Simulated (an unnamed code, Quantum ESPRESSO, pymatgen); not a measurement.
# Cs3Sb2I9: relaxed cells against the measured structure

A determination of Cs3Sb2I9 (Zhurnal Strukturnoi Khimii (Issue-No. from 1981) 40 705 1999; from the Crystallography Open Database) has the symmetry P-3m1 by its coordinates and, in the standard setting, a = 8.4350 Å, c = 10.3900 Å; the temperature isn't stated. Of 1 other database entry left by a screen for date, conditions and known doubts (one for each paper, copies merged, outliers from papers on other subjects dropped), 1 agrees within 0.3 % on the edges; its volume differs by +0.7 %. The calculations give a static lattice, without the thermal and zero-point expansion that the measured cell holds, so a cell somewhat smaller than measured can be the better one. How near does each level of theory come, and at what cost?

Method: plane-wave DFT, scalar-relativistic, without spin-orbit coupling; levels PBEsol, r2SCAN, LDA and PBEsol-D3(BJ), program as each step says, in the unnamed code.

### 1. The structure

The structure is trigonal, space group P-3m1 (No. 164). The conventional cell has a = 8.435 Å, b = 8.435 Å, c = 10.390 Å, α = 90.00°, β = 90.00°, γ = 120.00°. Nearest to Cs lie 12 I at 4.22 to 4.29 Å. Cs has 12 I at 4.17 to 4.24 Å nearest. Nearest to Sb lie 6 I at 2.87 to 3.14 Å. Nearest to I lie 1 Sb at 2.87 Å and 4 Cs at 4.22 to 4.29 Å. I has 2 Sb at 3.14 Å and 4 Cs at 4.17 to 4.22 Å nearest. Farther neighbours and most contacts between anions are not listed.

### 2. PBEsol, the base run

PBEsol is the base level; it sets the cell against which the other runs are read. The cutoff is 420 eV.

input.yaml

```yaml
crystal:
  lattice:
    - [8.435, 0.0, 0.0]
    - [-4.2175, 7.3049242809, 0.0]
    - [0.0, 0.0, 10.39]
  atoms:
    - { symbol: Cs, position: [0.0, 0.0, 0.0] }
    - { symbol: Cs, position: [0.6666666667, 0.3333333333, 0.3257] }
    - { symbol: Cs, position: [0.3333333333, 0.6666666667, 0.6743] }
    - { symbol: Sb, position: [0.6666666667, 0.3333333333, 0.8096] }
    - { symbol: Sb, position: [0.3333333333, 0.6666666667, 0.1904] }
    - { symbol: I, position: [0.6647, 0.83235, 0.3392] }
    - { symbol: I, position: [0.16765, 0.83235, 0.3392] }
    - { symbol: I, position: [0.16765, 0.3353, 0.3392] }
    - { symbol: I, position: [0.83235, 0.6647, 0.6608] }
    - { symbol: I, position: [0.83235, 0.16765, 0.6608] }
    - { symbol: I, position: [0.3353, 0.16765, 0.6608] }
    - { symbol: I, position: [0.0, 0.5, 0.0] }
    - { symbol: I, position: [0.5, 0.5, 0.0] }
    - { symbol: I, position: [0.5, 0.0, 0.0] }
kpoints:
  mp_grid: { grid: [4, 4, 3] }
scf:
  occupations: { method: fermi_dirac, width: 0.05 }
hamiltonian:
  xc: pbesol
  pseudopotentials: { kind: paw, paw: { folder: soft_1 }, xc_functional: pbe }
relax:
  f_tol: 0.01
  max_steps: 60
  cell: { stress_tol: 0.02 }
output:
  forces: true
  stress: true
```

Started as:

```console
$ dft run input.yaml --threads 4 --pin off --max-ram 8192MiB --backend cpu --events-out ev --progress --plain --runs-dir out
```

Numbers of over 12 decimals in the logs are rounded to 6 here.

The program printed:

```text
Engine: dft, aarch64-unknown-linux-gnu
Pseudopotentials: kind: paw
Pseudopotential: Cs, paw, valence charge 9, recommended cutoff 420 eV (normal), soft_1/Cs.paw
Pseudopotential: Sb, paw, valence charge 15, recommended cutoff 420 eV (normal), soft_1/Sb.paw
Pseudopotential: I, paw, valence charge 17, recommended cutoff 420 eV (normal), soft_1/I.paw
Functional definition: PBEsol
  exchange = pbesol_x
  correlation = pbesol_c
Crystal: 14 atoms, lattice volume = 640.201 Å³
Basis set: ecut = 420 eV, 12533 PW (Γ), exchange–correlation on 120×120×144 points (8 copies of the dense FFT grid, shifted against one another)
Bands: 126, of which v1, the nominal top of the filled ones, is band 105 counted from 1 (104 counted from 0)
Symmetry: 12 space group operations
Space group: P-3m1 (ITA 164), of the structure as read, at distance tolerance 8.6e-5 Å
k-points: 9 of 48
Non-local potential: Cs, projectors of the file, l = 0: 3, l = 1: 2, l = 2: 2, l = 3: 2
Non-local potential: Sb, projectors of the file, l = 0: 2, l = 1: 2, l = 2: 2, l = 3: 1
Non-local potential: I, projectors of the file, l = 0: 2, l = 1: 2, l = 2: 2, l = 3: 1
PAW form: soft (Blöchl's): semilocal exchange-correlation on the pseudo side does not see the compensation charge
PAW frozen core: Cs, regenerated for the run's functional, and the local potential with it (the file was generated under x = pbe(κ = 0.804, μ = 0.219515), c = pbe(β = 0.066725))
PAW frozen core: Sb, regenerated for the run's functional, and the local potential with it (the file was generated under x = pbe(κ = 0.804, μ = 0.219515), c = pbe(β = 0.066725))
PAW frozen core: I, regenerated for the run's functional, and the local potential with it (the file was generated under x = pbe(κ = 0.804, μ = 0.219515), c = pbe(β = 0.066725))
PAW one-centre angular grid: Cs, 194 points (default); XC on 64 Gauss nodes
PAW one-centre angular grid: Sb, 590 points (default); XC on 64 Gauss nodes
PAW one-centre angular grid: I, 590 points (default); XC on 64 Gauss nodes
Initial density: superposition of atomic densities (chi_scale 0.1, normalization cell, long waves kept (reshape's long-wave potential 0.06 eV rms))
Initial wavefunctions: pseudopotential atomic-orbital guess
Functional: x = pbesol(κ = 0.804, μ = 0.123457), c = pbesol(β = 0.046)
SCF iter   1: F=—  HF=-96483.101567 eV  |F-HF|=—  |Δ(HF+E_count)|=         —  Δρ=2.62e-2  dr2=1.24e1  ethr=3.10e-3  ⟨swp⟩=8.2  Hψ=5099  notcnv=0  defer=9
preconditioner: auto → Resta (q_TF=auto, 2.266 Å⁻¹)  ε∞=3.3  [insulator: Δε(μ)=1.213 eV  Ē_g=9.315 eV  σ=0.050 eV  W_gap=1.00  n_scr=108 (ndim 8)  ℏωp=14.2 eV  f_vac=0.047  D(μ)=0.00/eV (n_scr^D=0)  ε∞_Penn≈3.3]
SCF iter   2: F=—  HF=-96479.337069 eV  |F-HF|=—  |Δ(HF+E_count)|=    3.76e0  Δρ=1.08e-2  dr2=2.59e0  ethr=3.10e-3  ⟨swp⟩=4.0  Hψ=1903  notcnv=0  defer=112
SCF iter   3: F=—  HF=-96478.292976 eV  |F-HF|=—  |Δ(HF+E_count)|=    1.04e0  Δρ=4.05e-3  dr2=4.55e-1  ethr=1.23e-3  ⟨swp⟩=4.6  Hψ=2113  notcnv=0  defer=113
SCF iter   4: F=—  HF=-96478.112134 eV  |F-HF|=—  |Δ(HF+E_count)|=   1.81e-1  Δρ=1.84e-3  dr2=3.84e-2  ethr=2.17e-4  ⟨swp⟩=3.9  Hψ=1888  notcnv=0  defer=125
SCF iter   5: F=—  HF=-96478.107110 eV  |F-HF|=—  |Δ(HF+E_count)|=   5.02e-3  Δρ=4.77e-4  dr2=2.19e-3  ethr=1.83e-5  ⟨swp⟩=2.0  Hψ=1936  notcnv=0  defer=129
SCF iter   6: F=—  HF=-96478.107622 eV  |F-HF|=—  |Δ(HF+E_count)|=   5.11e-4  Δρ=1.55e-4  dr2=2.15e-4  ethr=1.04e-6  ⟨swp⟩=2.0  Hψ=1911  notcnv=0  defer=129
SCF iter   7: F=—  HF=-96478.107813 eV  |F-HF|=—  |Δ(HF+E_count)|=   1.92e-4  Δρ=3.95e-5  dr2=1.82e-5  ethr=1.03e-7  ⟨swp⟩=2.0  Hψ=1785  notcnv=0  defer=129
SCF iter   8: F=—  HF=-96478.107632 eV  |F-HF|=—  |Δ(HF+E_count)|=   1.81e-4  Δρ=1.35e-5  dr2=2.02e-6  ethr=8.65e-9  ⟨swp⟩=2.0  Hψ=1785  notcnv=0  defer=129
SCF iter   9: F=—  HF=-96478.107637 eV  |F-HF|=—  |Δ(HF+E_count)|=   5.16e-6  Δρ=4.49e-6  dr2=2.43e-7  ethr=9.62e-10  ⟨swp⟩=2.1  Hψ=1450  notcnv=0  defer=129
SCF iter  10: F=-96478.107638 eV  HF=-96478.107638 eV  |F-HF|=3.41e-8  |Δ(HF+E_count)|=   3.55e-7  Δρ=1.57e-6  dr2=3.23e-8  ethr=4.76e-11  ⟨swp⟩=5.1  Hψ=4089  notcnv=0
SCF 1 converged in 10 iterations: F = -96478.107638 eV  dr2 = 3.23e-8
  greatest PAW one-centre occupation: 0.999 electrons in one spin orbital (limit 2), on the I atom at site 10 (counted from 0), in its partial waves of l = 2
relax step   1: F+E_penalty+E_count = -96478.10763777 eV  Δ(F+E_penalty+E_count) = +0.000e0 eV  max|allowed force component| = 2.052e-1 eV/Å  Δτ_max = 0.0000 Å  P = -0.267 GPa  Ω = 640.201 Å³  (10 SCF iters, dr2 threshold 1.00e-7 eV, accepted)
[...]
relax step   2: F+E_penalty+E_count = -96478.12681344 eV  Δ(F+E_penalty+E_count) = -1.918e-2 eV  max|allowed force component| = 8.574e-2 eV/Å  Δτ_max = 0.0208 Å  P = -0.185 GPa  Ω = 631.167 Å³  energy of the carried Pulay correction = +6.461e-4 eV  (6 SCF iters, dr2 threshold 1.40e-6 eV, accepted)
[...]
relax step   3: F+E_penalty+E_count = -96478.13449479 eV  Δ(F+E_penalty+E_count) = -7.681e-3 eV  max|allowed force component| = 2.167e-2 eV/Å  Δτ_max = 0.0249 Å  P = +0.088 GPa  Ω = 619.765 Å³  energy of the carried Pulay correction = +1.475e-3 eV  (6 SCF iters, dr2 threshold 4.59e-7 eV, accepted)
[...]
relax step   4: F+E_penalty+E_count = -96478.13559169 eV  Δ(F+E_penalty+E_count) = -1.097e-3 eV  max|allowed force component| = 9.103e-3 eV/Å  Δτ_max = 0.0122 Å  P = -0.000 GPa  Ω = 620.931 Å³  energy of the carried Pulay correction = +1.389e-3 eV  (6 SCF iters, dr2 threshold 2.93e-8 eV, accepted)
[...]
relax step   5: F+E_penalty+E_count = -96478.13414367 eV  Δ(F+E_penalty+E_count) = +1.448e-3 eV  max|allowed force component| = 9.080e-3 eV/Å  Δτ_max = 0.0000 Å  P = +0.001 GPa  Ω = 620.931 Å³  stress off target by 4.49e-3 GPa  SCF on the basis re-selected at this cell (its energy is not comparable with the rows above)  (7 SCF iters)
basis re-selected at this cell: Δ(F+E_penalty+E_count) = +1.448e-3 eV, ΔP = +0.001 GPa vs the last step (what re-selecting the basis moved, of the pressure what is left beyond the Pulay correction that the steps carried, after the strain that the cell walked since its last selection, with what the two solves' SCF thresholds leave and, on support functions, any second-order correction that the steps lacked; it is no m [...]
SCF converged after 7 iterations
Free energy (F): -96478.134144 eV
Harris-Foulkes:  -96478.134144 eV  (|F-HF|=0.00e0)
Internal energy: -96478.134143 eV  (E = F + TS)
E sigma→0 (E₀):  -96478.134143 eV
Entropy (-TS):   -0.000000 eV (-0.000 meV/atom)
Fermi energy:    5.538626 eV
--- Per-component energies (eV) ---
  E_band       = -4129.074135
  E_kinetic    = 2190.374088
  E_local      = -26870.115730  (includes V_loc(G=0)·N_el)
  E_nonlocal   = 1908.061680
  E_hartree    = 11960.317344
  E_xc         = -1697.619356
  E_vxc        = -1594.358305  (∫ρ·V_xc dr)
  E_paw        = -66191.913417  (= ΣΔE_a)
  E_vpaw       = -3683.648759  (= ΣTr[D̂ρ^β])
  E_aug_tail   = -0.021967  (compensation charges beyond the density's cutoff)
  E_ewald      = -17782.022211
  E_core_change = 4.805425  (= ΣΔE_core)
  E_smearing   = -0.000000  (= −TS)
  E_closure    = 0.000000  (closes the sum)
  Σ components = -96478.134144   (vs F -96478.134144, Δ=0.00e0)
--- Forces (eV/Å), atoms counted from 1 ---
  atom   1  Cs     0.00000000     0.00000000     0.00000000
  atom   2  Cs     0.00000000    -0.00000000     0.00908044
  atom   3  Cs    -0.00000000     0.00000000    -0.00908044
  atom   4  Sb     0.00000000    -0.00000000    -0.00074874
  atom   5  Sb    -0.00000000     0.00000000     0.00074874
  atom   6  I     -0.00585381    -0.00337970    -0.00564151
  atom   7  I      0.00585381    -0.00337970    -0.00564151
  atom   8  I      0.00000000     0.00675939    -0.00564151
  atom   9  I     -0.00000000    -0.00675939     0.00564151
  atom  10  I     -0.00585381     0.00337970     0.00564151
  atom  11  I      0.00585381     0.00337970     0.00564151
  atom  12  I      0.00000000     0.00000000     0.00000000
  atom  13  I      0.00000000    -0.00000000     0.00000000
  atom  14  I     -0.00000000     0.00000000     0.00000000
  max |Σ_I F_I| component: 1.60e-17 eV/Å
--- Stress (GPa, compression-positive) ---
       -0.001149       0.000000      -0.000000
        0.000000      -0.001149      -0.000000
       -0.000000      -0.000000       0.004494
  P = ⅓ Tr σ = 0.0007 GPa (0.007 kbar)
--- Relaxed structure (4 steps of the walk, 4 accepted, 1 SCFs on fresh bases) ---
  F+E_penalty+E_count = -96478.13414367 eV   max|allowed force component| = 9.080e-3 eV/Å   (the final SCF, on the basis selected at the relaxed cell)
  cell:  # Å, volume = 620.9307 Å³
    - [8.344705, 0, -1.8450202061915945e-17]
    - [-4.172352, 7.226726, 9.22510103095796e-18]
    - [-2.272644924998127e-17, 0, 10.296522]
  atoms:
    - { symbol: Cs, position: [0, 0, 0] }
    - { symbol: Cs, position: [0.666667, 0.333333, 0.328920] }
    - { symbol: Cs, position: [0.333333, 0.666667, 0.671080] }
    - { symbol: Sb, position: [0.666667, 0.333333, 0.811062] }
    - { symbol: Sb, position: [0.333333, 0.666667, 0.188938] }
    - { symbol: I, position: [0.670134, 0.835067, 0.339148] }
    - { symbol: I, position: [0.164933, 0.835067, 0.339148] }
    - { symbol: I, position: [0.164933, 0.329866, 0.339148] }
    - { symbol: I, position: [0.835067, 0.670134, 0.660852] }
    - { symbol: I, position: [0.835067, 0.164933, 0.660852] }
    - { symbol: I, position: [0.329866, 0.164933, 0.660852] }
    - { symbol: I, position: [5.551115123125783e-17, 0.500000, 0] }
    - { symbol: I, position: [0.5, 0.500000, 0] }
    - { symbol: I, position: [0.5, 0, 0] }
```

Run time: 54 s. Hardware: 4 threads of Arm Neoverse V1, shared host; peak memory 2 GiB; 3.5 min of CPU time.

The PAW files were generated with PBE; the program regenerates their frozen core and local potential for this functional.

The steps of the relaxation:

```tsv
step	energy less that of the first step (eV)	largest force component (eV/Å)	pressure (GPa)	volume (Å³)
1	0.0000	0.2052	-0.27	640.20
2	-0.0192	0.0857	-0.19	631.17
3	-0.0269	0.0217	0.09	619.76
4	-0.0280	0.0091	0.00	620.93
5*	-0.0265	0.0091	0.00	620.93
```

Relaxation steps marked * repeat the geometry before them on a plane-wave basis chosen anew for their cell, so energy and pressure can jump there.

Forces are held to the 12 operations that the run works with; a distortion that breaks them can't arise in this run.

```tsv
conventional cell, symmetrised	before	after	change
a (Å)	8.435	8.345	-1.1 %
b (Å)	8.435	8.345	-1.1 %
c (Å)	10.390	10.297	-0.9 %
volume (Å³/atom)	45.73	44.35	-3.0 %
```

The atoms that moved most (Å, as changes of fractional coordinates times the final cell):

```tsv
atom	dx	dy	dz	length
I9	0.000	0.039	0.001	0.039
I7	-0.034	0.020	-0.001	0.039
I10	0.034	-0.020	0.001	0.039
I6	0.034	0.020	-0.001	0.039
I11	-0.034	-0.020	0.001	0.039
I8	0.000	-0.039	-0.001	0.039
Cs2	0.000	0.000	0.033	0.033
Cs3	0.000	0.000	-0.033	0.033
```

Final coordinates:

```
Cs Sb I
1.0
     8.34470    0.00000    0.00000
    -4.17235    7.22673    0.00000
     0.00000    0.00000   10.29652
Cs Sb I
3 2 9
Cartesian
  0.0000 0.0000 0.0000
  4.1724 2.4089 3.3867
  0.0000 4.8178 6.9098
  4.1724 2.4089 8.3511
  0.0000 4.8178 1.9454
  2.1079 6.0348 3.4920
  -2.1079 6.0348 3.4920
  0.0000 2.3838 3.4920
  4.1724 4.8429 6.8045
  6.2802 1.1919 6.8045
  2.0645 1.1919 6.8045
  -2.0862 3.6134 0.0000
  2.0862 3.6134 0.0000
  4.1724 0.0000 0.0000
```

Conventional cell: a = 8.3447 Å (-1.07 %), c = 10.2965 Å (-0.90 %); volume 44.352 Å³ an atom.

PBEsol: volume error -3.0 %.

### 3. r2SCAN

One rung up, r2SCAN tells covalent, metallic and weak bonds apart. The cutoff is 500 eV.

Changes to input.yaml since step 2:

```diff
@@ -25,4 +25,4 @@
 hamiltonian:
-  xc: pbesol
-  pseudopotentials: { kind: paw, paw: { folder: soft_1 }, xc_functional: pbe }
+  xc: r2scan
+  pseudopotentials: { kind: paw, paw: { folder: soft_1 } }
 relax:
```

The program printed:

```text
[...]
Crystal: 14 atoms, lattice volume = 640.201 Å³
Basis set: ecut = 500 eV, 16309 PW (Γ), exchange–correlation on 256×256×320 points (64 copies of the dense FFT grid, shifted against one another)
Bands: 126, of which v1, the nominal top of the filled ones, is band 105 counted from 1 (104 counted from 0)
Symmetry: 12 space group operations
[...]
k-points: 9 of 48
[...]
- { symbol: I, position: [0.168521, 0.831479, 0.336063] }
    - { symbol: I, position: [0.168521, 0.337041, 0.336063] }
    - { symbol: I, position: [0.831479, 0.662959, 0.663937] }
    - { symbol: I, position: [0.831479, 0.168521, 0.663937] }
    - { symbol: I, position: [0.337041, 0.168521, 0.663937] }
    - { symbol: I, position: [5.551115123125783e-17, 0.500000, 0] }
    - { symbol: I, position: [0.5, 0.500000, 0] }
    - { symbol: I, position: [0.5, 0, 0] }
[key lines of the parts left out:]
SCF converged after 9 iterations
Free energy (F): -97824.121005 eV
Fermi energy:    4.924150 eV
P = ⅓ Tr σ = 0.0059 GPa (0.059 kbar)
```

Elapsed: 1.9 min, on 4 threads; peak memory 3.6 GiB; 7.6 min of CPU time.

The PAW files were generated with PBE; the program regenerates their frozen core for this functional.

Conventional cell: a = 8.5394 Å (+1.24 %), c = 10.5129 Å (+1.18 %); volume 47.422 Å³ an atom.

r2SCAN: volume error +3.7 %, against -3.0 % for PBEsol; the edges move by 2.33 % at most.

(Part 1 of 2 ends here.)

[Logs are printed without paths, hosts, clocks, repeated set-up lines and the standing remarks that a program may print on its own settings, such as how far it seeks lower states.]

[Hosts, paths, dates, database ids (printed as entryN), source tags and the programs' standing remarks are cut or masked in the printed files.]

[Quantum ESPRESSO's closing line is left out.]

[This study's Quantum ESPRESSO runs used version 7.5.]
